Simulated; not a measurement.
# CrSe2 monolayer: trends of the computed U

Linear response gives U from how a shell's filling answers a small shift of its potential. The runs below do this for CrSe2 monolayer.

Calculated with an electronic-structure code; functionals named at each step; plane waves, U on orthogonalised atomic orbitals unless named otherwise, collinear spin, no spin–orbit coupling.

Most raw output is cut from this account.

In doubt: warnings of the run leave room for a lower electronic state (step 5), so energies may not be the lowest and differences between runs may mislead.

## 1. Set-up

The cell holds 3 atoms: 1 Cr and 2 Se. Its edges and angles: a = 3.528 Å, b = 3.528 Å, c = 17.854 Å, α = 90.0°, β = 90.0°, γ = 120.0°. It derives from CrSe2. one layer cut from the bulk crystal, unrelaxed, 15 A of vacuum. Vacuum lies along c.

The cell comes from a database of computed structures, and need not be the one that the compound takes in experiment.

## 2. Choosing the state

The response depends on the magnetic state, so a state is chosen first, with a typed U.

2 starts were run under PBEsol with U = 3.43 eV on Cr d, ortho-atomic projectors; the lowest per atom is taken, and its run is shown. Energies are taken at zero occupation width.

The input, input.yaml:

```yaml
crystal:
  lattice:
    - [3.528066126, 0.0, 0.0]
    - [-1.764033063, 3.055394891, 0.0]
    - [0.0, 0.0, 17.853596]
  atoms:
    - { symbol: Cr, position: [0.0, 0.0, 0.5], spin: 3.0 }
    - { symbol: Se, position: [0.333333333, 0.666666667, 0.420083] }
    - { symbol: Se, position: [0.666666667, 0.333333333, 0.579917] }
magnetization:
  spin_polarized: true
kpoints:
  mp_grid: { grid: [8, 8, 1] }
hamiltonian:
  xc: pbesol
  hubbard:
    sites: [{ species: Cr, l: d, u_eff: 3.43 }]
    projectors: ortho-atomic
scf:
  occupations: { method: fermi_dirac, width: 0.05 }
output:
  eigenvalues: true
```

Launch:

```
dft run input.yaml --threads 4 --pin off --max-ram 8192MiB --backend cpu --events-out ev --progress --plain --runs-dir out
```

Wall time 3.8 s (4 threads of Arm Neoverse V1, shared host); peak memory 0.55 GiB.

| start | atoms | final state | energy (meV an atom) |
| --- | --- | --- | --- |
| parallel + | 3 | ferromagnetic | 0.0 |
| compensated q=(0,1/2,0) +− | 6 | antiferromagnetic | 29.7 |

Spin moment in the sphere by atom:

| atom | spin moment in the sphere (μB) |
| --- | --- |
| Cr1 | 2.96 |
| Se2 | -0.34 |
| Se3 | -0.34 |

Spin density of the compensated q=(0,1/2,0) +− start:

Spin density in the cb plane at fractional x = 0.000, with atoms of Cr within 0.2 Å of it.

Ten even steps from '0' (-3.8 e/Å³) to '9' (3.7 e/Å³), each cell a mean:
```
55555555555555555555578655555555555555555555
55555555555555555555555555555555555555555555
55555555555555555555555555555555555555555555
55555555555555555555555555555555555555555555
55555555555555555555555555555555555555555555
55555555555555555555444455555555555555555555
55555555555555555554444445555555555555555555
55555555555555555554421344555555555555555555
55555555555555555554410344555555555555555555
55555555555555555554433444555555555555555555
55555555555555555555444445555555555555555555
55555555555555555555544455555555555555555555
55555555555555555555555555555555555555555555
55555555555555555555555555555555555555555555
55555555555555555555555555555555555555555555
55555555555555555555566555555555555555555555
55555555555555555555589655555555555555555555
```
Columns run along c (17.9 Å), rows up along b (7.1 Å). Atoms in or near the plane, at fractional coordinates: Cr at (0.50, 0.00), Cr at (0.50, 0.50).

## 3. PBEsol, q-mesh 2×2×1

U mends what the functional lacks, so it depends on the functional.

The input, input.yaml:

```yaml
crystal:
  lattice:
    - [3.528066126, 0.0, 0.0]
    - [-1.764033063, 3.055394891, 0.0]
    - [0.0, 0.0, 17.853596]
  atoms:
    - { symbol: Cr, position: [0.0, 0.0, 0.5], spin: 3.3 }
    - { symbol: Se, position: [0.333333333, 0.666666667, 0.420083] }
    - { symbol: Se, position: [0.666666667, 0.333333333, 0.579917] }
magnetization:
  spin_polarized: true
kpoints:
  mp_grid: { grid: [6, 6, 1] }
hamiltonian:
  xc: pbesol
  hubbard:
    sites: [{ species: Cr, l: d, u_eff: linear-response }]
    projectors: ortho-atomic
    lr: { qmesh: [2, 2, 1] }
scf:
  occupations: { method: fermi_dirac, width: 0.05 }
output:
  eigenvalues: true
```

The job ended after 21 s (4 threads; peak memory 0.69 GiB).

Bare and screened response, and U:

| site | electrons | χ₀ (1/eV) | χ (1/eV) | U (eV) |
| --- | --- | --- | --- | --- |
| Cr1 | 4.905 | -1.365 | -0.1795 | 4.80 |

For Cr1 the on-site elements alone give 1/χ₀ − 1/χ = 4.84 eV, the inverses of the full matrices 4.74 eV, and the program reports 4.80 eV, after an interpolation towards a dense mesh that it makes on unshifted meshes and on single cells of several shells. The state, moments and gap printed next belong to the closing SCF at this U.

Numbers from this step:

```
magnetization  : 2.448 μB
final state    : ferromagnetic
largest moment : 3.145 μB
```

U on Cr is 4.80 eV.

## 4. PBE, q-mesh 2×2×1, from U = 3 eV

The response is now measured on a state that already has a U. Where the value that comes out equals the one put in, U is self-consistent.

input.yaml: that of step 3 with these lines changed.

```diff
@@ -14,5 +14,5 @@
 hamiltonian:
-  xc: pbesol
+  xc: pbe
   hubbard:
-    sites: [{ species: Cr, l: d, u_eff: linear-response }]
+    sites: [{ species: Cr, l: d, u_eff: linear-response, starting_u: 3.0 }]
     projectors: ortho-atomic
```

It took 20 s on 4 threads; peak memory 0.68 GiB; 68 s of CPU time.

Site by site:

| site | electrons | χ₀ (1/eV) | χ (1/eV) | U (eV) |
| --- | --- | --- | --- | --- |
| Cr1 | 4.848 | -0.4888 | -0.1537 | 4.46 |

For Cr1 the on-site elements alone give 1/χ₀ − 1/χ = 4.46 eV, the inverses of the full matrices 4.45 eV, and the program reports 4.46 eV, after an interpolation towards a dense mesh that it makes on unshifted meshes and on single cells of several shells. The state, moments and gap printed next belong to the closing SCF at this U.

Numbers from this step:

| Item | Value |
| --- | --- |
| magnetization | 2.445 μB |
| final state | ferromagnetic |
| largest moment | 3.11 μB |

U on Cr is 4.46 eV. No earlier run differs from this one in a single respect, so no shift is read off.

## 5. PBE, q-mesh 2×2×1, no spin

The response belongs to the state on which it is measured, so another spin state can give another U.

The input, input.yaml:

```yaml
crystal:
  lattice:
    - [3.528066126, 0.0, 0.0]
    - [-1.764033063, 3.055394891, 0.0]
    - [0.0, 0.0, 17.853596]
  atoms:
    - { symbol: Cr, position: [0.0, 0.0, 0.5] }
    - { symbol: Se, position: [0.333333333, 0.666666667, 0.420083] }
    - { symbol: Se, position: [0.666666667, 0.333333333, 0.579917] }
kpoints:
  mp_grid: { grid: [6, 6, 1] }
hamiltonian:
  xc: pbe
  hubbard:
    sites: [{ species: Cr, l: d, u_eff: linear-response }]
    projectors: ortho-atomic
    lr: { qmesh: [2, 2, 1] }
scf:
  occupations: { method: fermi_dirac, width: 0.05 }
output:
  eigenvalues: true
magnetization:
  spin_polarized: false
```

The job ended after 16 s (4 threads; peak memory 0.56 GiB).

Bare and screened response, and U:

| site | electrons | χ₀ (1/eV) | χ (1/eV) | U (eV) |
| --- | --- | --- | --- | --- |
| Cr1 | 5.060 | -3.322 | -0.1913 | 4.88 |

For Cr1 the on-site elements alone give 1/χ₀ − 1/χ = 4.93 eV, the inverses of the full matrices 4.76 eV, and the program reports 4.88 eV, after an interpolation towards a dense mesh that it makes on unshifted meshes and on single cells of several shells. The state, moments and gap printed next belong to the closing SCF at this U.

Numbers from this step:

```
magnetization : 0 μB
final state   : non-magnetic
```

U on Cr is 4.88 eV. No earlier run differs from this one in a single respect, so no shift is read off.

Spin is switched off in this run, so a non-magnetic state is imposed, not found.

## 6. PBE, q-mesh 2×2×1

A mesh of wavevectors stands for a supercell in which the shifted site is farther from its images.

input.yaml, the sections that differ from step 5:

```yaml
crystal:
  lattice:
    - [3.528066126, 0.0, 0.0]
    - [-1.764033063, 3.055394891, 0.0]
    - [0.0, 0.0, 17.853596]
  atoms:
    - { symbol: Cr, position: [0.0, 0.0, 0.5], spin: 3.3 }
    - { symbol: Se, position: [0.333333333, 0.666666667, 0.420083] }
    - { symbol: Se, position: [0.666666667, 0.333333333, 0.579917] }
magnetization:
  spin_polarized: true
# kpoints, hamiltonian, scf, output: as in step 5
```

Elapsed: 20 s, on 4 threads; peak memory 0.69 GiB; 70 s of CPU time.

Bare and screened response, and U:

| site | electrons | χ₀ (1/eV) | χ (1/eV) | U (eV) |
| --- | --- | --- | --- | --- |
| Cr1 | 4.896 | -1.315 | -0.1784 | 4.81 |

For Cr1 the on-site elements alone give 1/χ₀ − 1/χ = 4.85 eV, the inverses of the full matrices 4.75 eV, and the program reports 4.81 eV, after an interpolation towards a dense mesh that it makes on unshifted meshes and on single cells of several shells. The state, moments and gap printed next belong to the closing SCF at this U.

Read from the output:

- magnetization: 2.445 μB
- final state: ferromagnetic
- largest moment: 3.152 μB

U on Cr is 4.81 eV here against 4.88 eV (-1 %) in the run that differs in the spin state alone (PBE, q-mesh 2×2×1, no spin), at 1.4 times its CPU time.

## 7. PBE, q-mesh 2×2×1, 0.25 electrons a magnetic atom

Added charge changes the screening, and the filling of the shell where it goes there.

input.yaml: that of step 6 with these lines changed.

```diff
@@ -11,2 +11,3 @@
   spin_polarized: true
+total_charge: -0.25
 kpoints:
@@ -20,3 +21,3 @@
 scf:
-  occupations: { method: fermi_dirac, width: 0.05 }
+  occupations: { method: fermi_dirac, width: 0.1 }
 output:
```

It took 20 s on 4 threads; peak memory 0.7 GiB; 68 s of CPU time.

Bare and screened response, and U:

| site | electrons | χ₀ (1/eV) | χ (1/eV) | U (eV) |
| --- | --- | --- | --- | --- |
| Cr1 | 4.896 | -1.044 | -0.1778 | 4.63 |

For Cr1 the on-site elements alone give 1/χ₀ − 1/χ = 4.67 eV, the inverses of the full matrices 4.59 eV, and the program reports 4.63 eV, after an interpolation towards a dense mesh that it makes on unshifted meshes and on single cells of several shells. The state, moments and gap printed next belong to the closing SCF at this U.

Numbers from this step:

| Item | Value |
| --- | --- |
| magnetization | 2.68 μB |
| final state | ferromagnetic |
| largest moment | 3.125 μB |

U on Cr is 4.63 eV. No earlier run differs from this one in a single respect, so no shift is read off.

## 8. PBE, q-mesh 2×2×1, strain in the plane to area × 1.04

A change of volume alters both the overlap and the screening, so U need not stay put.

The cell differs from that of the last finished run.

input.yaml, the sections that differ from step 7:

```yaml
crystal:
  lattice:
    - [3.5979356043, 0.0, 0.0]
    - [-1.7989678022, 3.1159036342, 0.0]
    - [0.0, 0.0, 17.853596]
  atoms:
    - { symbol: Cr, position: [0.0, 0.0, 0.5], spin: 3.3 }
    - { symbol: Se, position: [0.333333333, 0.666666667, 0.420083] }
    - { symbol: Se, position: [0.666666667, 0.333333333, 0.579917] }
scf:
  occupations: { method: fermi_dirac, width: 0.05 }
# magnetization, kpoints, hamiltonian, output: as in step 7
# total_charge: removed
```

The job ended after 24 s (4 threads; peak memory 0.71 GiB; 81 s of CPU time).

Bare and screened response, and U:

| site | electrons | χ₀ (1/eV) | χ (1/eV) | U (eV) |
| --- | --- | --- | --- | --- |
| Cr1 | 4.858 | -1.344 | -0.1789 | 4.81 |

For Cr1 the on-site elements alone give 1/χ₀ − 1/χ = 4.85 eV, the inverses of the full matrices 4.76 eV, and the program reports 4.81 eV, after an interpolation towards a dense mesh that it makes on unshifted meshes and on single cells of several shells. The state, moments and gap printed next belong to the closing SCF at this U.

Numbers from this step:

```
magnetization  : 2.449 μB
final state    : ferromagnetic
largest moment : 3.242 μB
```

U on Cr is 4.81 eV here against 4.81 eV (+0.1 %) in the run that differs in the volume alone (PBE, q-mesh 2×2×1), at 1.2 times its CPU time.

## 9. PBE, q-mesh 2×2×1, from U = 1.5 eV

input.yaml, the sections that differ from step 8:

```yaml
crystal:
  lattice:
    - [3.528066126, 0.0, 0.0]
    - [-1.764033063, 3.055394891, 0.0]
    - [0.0, 0.0, 17.853596]
  atoms:
    - { symbol: Cr, position: [0.0, 0.0, 0.5], spin: 3.3 }
    - { symbol: Se, position: [0.333333333, 0.666666667, 0.420083] }
    - { symbol: Se, position: [0.666666667, 0.333333333, 0.579917] }
hamiltonian:
  xc: pbe
  hubbard:
    sites: [{ species: Cr, l: d, u_eff: linear-response, starting_u: 1.5 }]
    projectors: ortho-atomic
    lr: { qmesh: [2, 2, 1] }
# magnetization, kpoints, scf, output: as in step 8
```

The job ended after 21 s (4 threads; peak memory 0.69 GiB).

Site by site:

| site | electrons | χ₀ (1/eV) | χ (1/eV) | U (eV) |
| --- | --- | --- | --- | --- |
| Cr1 | 4.871 | -0.8068 | -0.1663 | 4.76 |

For Cr1 the on-site elements alone give 1/χ₀ − 1/χ = 4.77 eV, the inverses of the full matrices 4.75 eV, and the program reports 4.76 eV, after an interpolation towards a dense mesh that it makes on unshifted meshes and on single cells of several shells. The state, moments and gap printed next belong to the closing SCF at this U.

Read from the output:

```yaml
magnetization: 2.445 μB
final_state: ferromagnetic
largest_moment: 3.147 μB
```

U on Cr is 4.76 eV here against 4.81 eV (-1.0 %) in the run that differs in the starting U alone (PBE, q-mesh 2×2×1), at 1.0 times its CPU time.

## 10. PBE, q-mesh 3×3×1, strain in the plane to area × 0.92

The cell differs from that of the last finished run.

input.yaml, the sections that differ from step 9:

```yaml
crystal:
  lattice:
    - [3.3840021487, 0.0, 0.0]
    - [-1.6920010743, 2.9306318269, 0.0]
    - [0.0, 0.0, 17.853596]
  atoms:
    - { symbol: Cr, position: [0.0, 0.0, 0.5], spin: 3.3 }
    - { symbol: Se, position: [0.333333333, 0.666666667, 0.420083] }
    - { symbol: Se, position: [0.666666667, 0.333333333, 0.579917] }
hamiltonian:
  xc: pbe
  hubbard:
    sites: [{ species: Cr, l: d, u_eff: linear-response }]
    projectors: ortho-atomic
    lr: { qmesh: [3, 3, 1] }
# magnetization, kpoints, scf, output: as in step 9
```

It took 31 s on 4 threads; peak memory 0.76 GiB; 1.8 min of CPU time.

Site by site:

| site | electrons | χ₀ (1/eV) | χ (1/eV) | U (eV) |
| --- | --- | --- | --- | --- |
| Cr1 | 4.986 | -1.407 | -0.1782 | 4.87 |

For Cr1 the on-site elements alone give 1/χ₀ − 1/χ = 4.90 eV, the inverses of the full matrices 4.85 eV, and the program reports 4.87 eV, after an interpolation towards a dense mesh that it makes on unshifted meshes and on single cells of several shells. The state, moments and gap printed next belong to the closing SCF at this U.

Read from the output:

* magnetization: 2.448 μB
* final state: ferromagnetic
* largest moment: 2.964 μB

U on Cr is 4.87 eV. No earlier run differs from this one in a single respect, so no shift is read off.

## 11. PBE, q-mesh 2×2×1, 0.25 holes a magnetic atom

input.yaml: that of step 10 with these lines changed.

```diff
@@ -2,4 +2,4 @@
   lattice:
-    - [3.3840021487, 0.0, 0.0]
-    - [-1.6920010743, 2.9306318269, 0.0]
+    - [3.528066126, 0.0, 0.0]
+    - [-1.764033063, 3.055394891, 0.0]
     - [0.0, 0.0, 17.853596]
@@ -11,2 +11,3 @@
   spin_polarized: true
+total_charge: 0.25
 kpoints:
@@ -18,5 +19,5 @@
     projectors: ortho-atomic
-    lr: { qmesh: [3, 3, 1] }
+    lr: { qmesh: [2, 2, 1] }
 scf:
-  occupations: { method: fermi_dirac, width: 0.05 }
+  occupations: { method: fermi_dirac, width: 0.1 }
 output:
```

Run time: 21 s. Hardware: 4 threads; peak memory 0.69 GiB; 73 s of CPU time.

Site by site:

| site | electrons | χ₀ (1/eV) | χ (1/eV) | U (eV) |
| --- | --- | --- | --- | --- |
| Cr1 | 4.898 | -1.212 | -0.1787 | 4.76 |

For Cr1 the on-site elements alone give 1/χ₀ − 1/χ = 4.77 eV, the inverses of the full matrices 4.74 eV, and the program reports 4.76 eV, after an interpolation towards a dense mesh that it makes on unshifted meshes and on single cells of several shells. The state, moments and gap printed next belong to the closing SCF at this U.

This step gave:

```yaml
magnetization: 2.397 μB
final_state: ferromagnetic
largest_moment: 3.137 μB
```

U on Cr is 4.76 eV here against 4.63 eV (+3 %) in the run that differs in the filling alone (PBE, q-mesh 2×2×1, 0.25 electrons a magnetic atom), at 1.1 times its CPU time.

## 12. PBE, q-mesh 2×2×1, from U = 4.5 eV

input.yaml, the sections that differ from step 11:

```yaml
hamiltonian:
  xc: pbe
  hubbard:
    sites: [{ species: Cr, l: d, u_eff: linear-response, starting_u: 4.5 }]
    projectors: ortho-atomic
    lr: { qmesh: [2, 2, 1] }
scf:
  occupations: { method: fermi_dirac, width: 0.05 }
# crystal, magnetization, kpoints, output: as in step 11
# total_charge: removed
```

It took 20 s on 4 threads; peak memory 0.69 GiB.

Site by site:

| site | electrons | χ₀ (1/eV) | χ (1/eV) | U (eV) |
| --- | --- | --- | --- | --- |
| Cr1 | 4.825 | -0.3854 | -0.1432 | 4.39 |

For Cr1 the on-site elements alone give 1/χ₀ − 1/χ = 4.39 eV, the inverses of the full matrices 4.38 eV, and the program reports 4.39 eV. The state, moments and gap printed next belong to the closing SCF at this U.

This step gave:

```yaml
magnetization: 2.445 μB
final_state: ferromagnetic
largest_moment: 3.102 μB
```

U on Cr is 4.39 eV here against 4.76 eV (-8 %) in the run that differs in the starting U alone (PBE, q-mesh 2×2×1, from U = 1.5 eV), at 0.91 times its CPU time.

(Part 1 of 2 ends here.)

[Logs and program files are shortened in this print: banners, set-up blocks, solver, clock and traceback lines can be left out without a mark of their own.]

[Logs are printed without paths, hosts, clocks, repeated set-up lines and the standing remarks that a program may print on its own settings, such as how far it seeks lower states.]

[Hosts, paths, dates, database ids (printed as entryN), source tags and the programs' standing remarks are cut or masked in the printed files.]

[Where a cell is said to come from a database of computed structures, the database is the Materials Project.]
